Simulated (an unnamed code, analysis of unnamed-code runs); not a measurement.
# V_P under the (001) surface of Sr4P2O: energy against depth, part 2 of 3

Question: does neutral V_P prefer the (001) surface of Sr4P2O or the inside, and by how much? The same defect is put at one site in each of several layers from the top towards the middle of one slab. Model: a cell of 56 host atoms with 1 P taken out.

unnamed code; plane-wave PAW DFT, PBE and LDA; a slab with vacuum, neutral defects.

So far. Step 2 (The clean slab): On a dense mesh the slab's energy differs by 53 meV an atom, so the supercells take one more k-point along each vector. Step 3 (Does the supercell reconstruct?): Atoms end at most 0.40 Å from the small cell's positions: the larger cell lets the slab distort, and the defects are built on the new structure.

### 4. The defect, layer by layer

Level of this step: plane-wave PAW DFT, PBE, periodic cell with vacuum; relaxation of a neutral defect in a slab (unnamed code).

Each layer's defect is relaxed from random displacements. Layer 1 is shown in full.

File layer1_M1.relax/input.yaml:

```yaml
crystal:
  lattice:
    - [9.628512, 0.0, 0.0]
    - [0.0, 9.628512, 0.0]
    - [0.0, 0.0, 27.0]
  atoms:
    - { symbol: Sr, position: [0.28255041, 0.24924547, 0.74968463] }
    - { symbol: Sr, position: [0.50043435, 0.53148561, 0.25046351] }
    - { symbol: Sr, position: [0.50036274, 0.24723381, 0.64040398] }
    - { symbol: Sr, position: [0.25308209, 0.49988965, 0.65022236] }
    - { symbol: Sr, position: [0.50115033, 0.46813968, 0.45719728] }
    - { symbol: Sr, position: [0.21873636, 0.25015492, 0.54306924] }
    - { symbol: Sr, position: [0.25097337, 0.49213813, 0.35013036] }
    - { symbol: Sr, position: [0.50844497, 0.24964593, 0.33964057] }
    - { symbol: P, position: [0.24064622, 0.24967757, 0.27096929] }
    - { symbol: P, position: [0.50022319, 0.50870662, 0.56789889] }
    - { symbol: P, position: [0.25866486, 0.24963081, 0.43243318] }
    - { symbol: O, position: [0.25201761, 0.24986596, 0.65618681] }
    - { symbol: O, position: [0.50100742, 0.50133004, 0.3440257] }
    - { symbol: Sr, position: [0.21781678, 0.75019436, 0.74969863] }
    - { symbol: Sr, position: [0.50067919, 0.96768084, 0.2504279] }
    - { symbol: Sr, position: [0.50032059, 0.7527129, 0.66073246] }
    - { symbol: Sr, position: [0.24750723, 0.99986939, 0.64995713] }
    - { symbol: Sr, position: [0.50080263, 1.03135215, 0.45720556] }
    - { symbol: Sr, position: [0.28221269, 0.74962196, 0.54302066] }
    - { symbol: Sr, position: [0.25106027, 1.00719871, 0.3500375] }
    - { symbol: Sr, position: [0.49389818, 0.74963782, 0.35968445] }
    - { symbol: P, position: [0.26455832, 0.74982417, 0.27115553] }
    - { symbol: P, position: [0.50038688, 1.01245055, 0.72898784] }
    - { symbol: P, position: [0.5002944, 0.98962019, 0.56795804] }
    - { symbol: P, position: [0.23969933, 0.74951131, 0.43229468] }
    - { symbol: O, position: [0.24871275, 0.74994693, 0.65597533] }
    - { symbol: O, position: [0.50106513, 0.99804323, 0.3442116] }
    - { symbol: Sr, position: [0.71810406, 0.24996385, 0.74970616] }
    - { symbol: Sr, position: [1.00061478, 0.46746468, 0.25043177] }
    - { symbol: Sr, position: [1.00035699, 0.25257419, 0.66075701] }
    - { symbol: Sr, position: [0.74760015, 0.49987587, 0.64999092] }
    - { symbol: Sr, position: [1.00080923, 0.53125505, 0.4572296] }
    - { symbol: Sr, position: [0.78227654, 0.24964171, 0.5429701] }
    - { symbol: Sr, position: [0.75101942, 0.5070497, 0.35001765] }
    - { symbol: Sr, position: [0.99389007, 0.24967273, 0.35960788] }
    - { symbol: P, position: [0.7645902, 0.24967744, 0.27114915] }
    - { symbol: P, position: [1.00030795, 0.51269371, 0.7289719] }
    - { symbol: P, position: [1.00035811, 0.48951933, 0.56796438] }
    - { symbol: P, position: [0.73968299, 0.24957957, 0.43227765] }
    - { symbol: O, position: [0.74867362, 0.24987995, 0.65610811] }
    - { symbol: O, position: [1.00104486, 0.49805778, 0.34411158] }
    - { symbol: Sr, position: [0.78262944, 0.74955068, 0.74967466] }
    - { symbol: Sr, position: [1.00044471, 1.03170816, 0.25047068] }
    - { symbol: Sr, position: [1.00034488, 0.74731707, 0.64039874] }
    - { symbol: Sr, position: [0.75317785, 0.99991964, 0.65018231] }
    - { symbol: Sr, position: [1.00113139, 0.9682344, 0.45718087] }
    - { symbol: Sr, position: [0.71865013, 0.75009176, 0.54313738] }
    - { symbol: Sr, position: [0.75101866, 0.99228567, 0.35013388] }
    - { symbol: Sr, position: [1.00845034, 0.74967003, 0.33968583] }
    - { symbol: P, position: [0.74072349, 0.74976056, 0.27096895] }
    - { symbol: P, position: [1.00043338, 0.988352, 0.72903534] }
    - { symbol: P, position: [1.0003007, 1.00896985, 0.56788493] }
    - { symbol: P, position: [0.75863915, 0.74955012, 0.43246066] }
    - { symbol: O, position: [0.75196068, 0.74982497, 0.65594567] }
    - { symbol: O, position: [1.00108098, 1.00127154, 0.34415903] }
basis:
  ecutwfc: 420
  xc_grid: 2
hamiltonian:
  xc: pbe
kpoints:
  mp_grid: { grid: [2, 2, 1] }
magnetization:
  spin_polarized: true
  initial_magnetization: 1
  spin_locking: { lock_magnetization: hard }
scf:
  occupations: { method: fermi_dirac, width: 0.01 }
  max_iter: 80
output:
  forces: true
relax:
  f_tol: 0.03
  max_steps: 90
  random_displacement: { amplitude: 0.05, seed: 4778 }
```

Command:

```sh
> dft run input.yaml --threads 4 --pin off --max-ram 18841MiB --backend cpu --events-out ev --progress --plain --runs-dir out
```

Numbers of over 12 decimals in the logs are rounded to 6 here.

Log:

```text
[...]
Crystal: 55 atoms, lattice volume = 2503.123 Å³
Basis set: ecut = 420 eV, 48823 PW (Γ), exchange–correlation on 144×144×384 points (8 copies of the dense FFT grid, shifted against one another)
Bands: 277, of which v1, the nominal top of the filled ones, is band 222 counted from 1 (221 counted from 0)
Symmetry: 1 space group operations
k-points: 4
[...]
Starting moments: Σ|m| = 1 μB on 55 of 55 sites
[...]
SCF iter   1: F=—  HF=-129389.760219 eV  |F-HF|=—  |Δ(HF+E_count)|=         —  Δρ=2.82e-2 (↑2.76e-2 ↓2.82e-2)  dr2=1.61e2  dr2_m=5.83e-3  M=1.000 μB ∫|m|=1.001 μB  β_m=0.30  ethr=3.10e-3  ⟨swp⟩=15.2  Hψ=15789  notcnv=0  defer=65
[...]
spin=Collinear: Resta preconditioning applied to the charge; magnetization (m = ρ↑ − ρ↓) channel mixes plain (no charge-response kernel on spin).
SCF iter   2: F=—  HF=-129354.242889 eV  |F-HF|=—  |Δ(HF+E_count)|=    3.55e1  Δρ=1.01e-2 (↑9.78e-3 ↓1.01e-2)  dr2=3.20e1  dr2_m=5.50e-3  M=1.000 μB ∫|m|=1.010 μB  β_m=0.39  ethr=3.10e-3  ⟨swp⟩=4.6  Hψ=5228  notcnv=0  defer=385
[...]
SCF iter  16: F=-129346.883506 eV  HF=-129346.883509 eV  |F-HF|=2.66e-6  |Δ(HF+E_count)|=   3.04e-6  Δρ=4.27e-6 (↑4.27e-6 ↓3.27e-6)  dr2=5.39e-6  dr2_m=9.07e-8  M=1.000 μB ∫|m|=1.148 μB  ethr=3.86e-9  ⟨swp⟩=2.9  Hψ=7079  notcnv=0
SCF 1 converged in 16 iterations: F = -129346.883506 eV  dr2 = 5.39e-6
[...]
relax step   1: F+E_penalty+E_count = -129346.88350587 eV  Δ(F+E_penalty+E_count) = +0.000e0 eV  max|allowed force component| = 6.542e-1 eV/Å  Δτ_max = 0.0000 Å  (16 SCF iters, dr2 threshold 2.25e-5 eV, accepted)
[...]
relax step   2: F+E_penalty+E_count = -129347.32034466 eV  Δ(F+E_penalty+E_count) = -4.368e-1 eV  max|allowed force component| = 4.257e-1 eV/Å  Δτ_max = 0.1949 Å  (11 SCF iters, dr2 threshold 2.67e-5 eV, accepted)
[...]
relax step   4: F+E_penalty+E_count = -129347.52281412 eV  Δ(F+E_penalty+E_count) = +5.448e-3 eV  max|allowed force component| = 2.534e-1 eV/Å  Δτ_max = 0.2000 Å  (10 SCF iters, dr2 threshold 9.97e-6 eV, rejected (line search))
[...]
relax step   6: F+E_penalty+E_count = -129347.56609779 eV  Δ(F+E_penalty+E_count) = -1.325e-2 eV  max|allowed force component| = 2.356e-2 eV/Å  Δτ_max = 0.0325 Å  (8 SCF iters, dr2 threshold 4.04e-6 eV, accepted)
[...]
relax step   7: F+E_penalty+E_count = -129347.56609822 eV  Δ(F+E_penalty+E_count) = -4.243e-7 eV  max|allowed force component| = 2.338e-2 eV/Å  Δτ_max = 0.0000 Å  (5 SCF iters, accepted)
SCF converged after 5 iterations
Magnetization: 1.0000 μB (222.0000 up, 221.0000 down)
Absolute magnetization: 1.1183 μB (∫|ρ↑−ρ↓|, with the PAW one-centre terms)
[...]
Per-site moments (μB) at R_I (Å): [(0.00422627, 1.020208), (0.00102949, 1.055123), (0.00235067, 1.004290), [... 52 left out ...]
Free energy (F): -129347.566098 eV
[...]
Internal energy: -129347.564168 eV  (E = F + TS)
E sigma→0 (E₀):  -129347.565133 eV
Entropy (-TS):   -0.001930 eV (-0.035 meV/atom)
Fermi energy:    4.338776 (↑ 4.525937, ↓ 3.941328) eV
[...]
--- Forces (eV/Å), atoms counted from 1 ---
  atom   1  Sr    -0.00114017     0.00388651     0.00896691
  atom   2  Sr     0.00097184     0.00161094    -0.00736475
  atom   3  Sr     0.00148200    -0.00561954     0.01131824
  atom   4  Sr     0.00007661    -0.00309430     0.01054142
  [... 7 atoms left out ...]
  atom  12  O      0.01029267    -0.01429102    -0.01858170
  [... 1 atom left out ...]
  atom  14  Sr     0.00106251    -0.00476057    -0.00359649
  [... 1 atom left out ...]
  atom  16  Sr     0.00013579    -0.00025822     0.00854437
  [... 11 atoms left out ...]
  atom  28  Sr     0.00171891     0.00495199     0.00851030
  [... 2 atoms left out ...]
  atom  31  Sr     0.00127060    -0.00094080     0.00939745
  [... 8 atoms left out ...]
  atom  40  O     -0.01184858    -0.01533620    -0.01979166
  [... 1 atom left out ...]
  atom  42  Sr    -0.00003864    -0.00580280    -0.00386692
  [... 13 atoms left out ...]
  max |Σ_I F_I| component: 1.98e-4 eV/Å
--- Relaxed structure (7 steps of the walk, 6 accepted, 0 SCFs on fresh bases) ---
  F+E_penalty+E_count = -129347.56609822 eV   max|allowed force component| = 2.338e-2 eV/Å
  atoms:
    - { symbol: Sr, position: [0.260379, 0.216481, 0.753040] }
    - { symbol: Sr, position: [0.500179, 0.532428, 0.249891] }
    - { symbol: Sr, position: [0.500080, 0.237654, 0.643073] }
    - { symbol: Sr, position: [0.252390, 0.500367, 0.652408] }
    [... 7 atoms left out ...]
    - { symbol: O, position: [0.253315, 0.249942, 0.662254] }
    [... 1 atom left out ...]
    - { symbol: Sr, position: [0.214931, 0.765096, 0.750624] }
    [... 1 atom left out ...]
    - { symbol: Sr, position: [0.500068, 0.766338, 0.656705] }
    [... 11 atoms left out ...]
    - { symbol: Sr, position: [0.739674, 0.216219, 0.753103] }
    [... 2 atoms left out ...]
    - { symbol: Sr, position: [0.747695, 0.500295, 0.652519] }
    [... 8 atoms left out ...]
    - { symbol: O, position: [0.746835, 0.249916, 0.662372] }
    [... 1 atom left out ...]
    - { symbol: Sr, position: [0.785317, 0.765174, 0.750650] }
    [... 13 atoms left out ...]
```

Wall time 19 min (4 threads of Arm Neoverse V1, shared host); peak memory 12 GiB.

Relaxation path:

| step | energy less that of the first step (eV) | largest force component (eV/Å) |
| --- | --- | --- |
| 1 | 0.0000 | 0.6542 |
| 2 | -0.4368 | 0.4257 |
| 3 | -0.6448 | 0.2062 |
| 4 | -0.6393 | 0.2534 |
| 5 | -0.6693 | 0.1312 |
| 6 | -0.6826 | 0.0236 |
| 7 | -0.6826 | 0.0234 |

Relaxation step 4 was tried and not accepted.

The atoms that moved most (Å, from the sites as typed, ahead of the random displacement, the mean shift of all atoms taken out):

| atom | dx | dy | dz | length |
| --- | --- | --- | --- | --- |
| Sr28 | 0.212 | -0.326 | 0.091 | 0.399 |
| Sr1 | -0.209 | -0.317 | 0.090 | 0.390 |
| Sr16 | 0.002 | 0.130 | -0.109 | 0.170 |
| O40 | -0.014 | -0.001 | 0.169 | 0.169 |
| O12 | 0.016 | 0.000 | 0.163 | 0.164 |
| Sr42 | 0.030 | 0.149 | 0.026 | 0.154 |
| Sr14 | -0.024 | 0.142 | 0.025 | 0.146 |
| Sr45 | 0.068 | 0.015 | -0.126 | 0.144 |

Neighbours of the ideal centre at the end:

| atom | distance (Å) |
| --- | --- |
| Sr31 | 3.154 |
| Sr4 | 3.162 |
| Sr16 | 3.313 |
| Sr3 | 3.349 |
| Sr28 | 3.549 |
| Sr1 | 3.552 |
| O40 | 3.761 |
| O12 | 3.767 |

All relaxations:

| layer | depth (Å) | moment (μB) | outcome | structures computed | largest displacement from the input (Å) | time |
| --- | --- | --- | --- | --- | --- | --- |
| 1 | 0.56 | 1 | converged | 7 | 0.40 | 19 min |
| 2 | 4.91 | 1 | converged | 6 | 0.29 | 18 min |

The relaxation ends 12 meV an atom lower than the displaced start, with a largest force component of 0.023 eV/Å.

(Part 2 of 3 ends here.)

[Logs are printed without paths, hosts, clocks, repeated set-up lines and the standing remarks that a program may print on its own settings, such as how far it seeks lower states.]

[Hosts, paths, dates, database ids (printed as entryN), source tags and the programs' standing remarks are cut or masked in the printed files.]

[Maps of the electrostatic potential energy from the unnamed code leave out the sawtooth potential of an applied field or a dipole correction, so their vacuum need not be flat.]
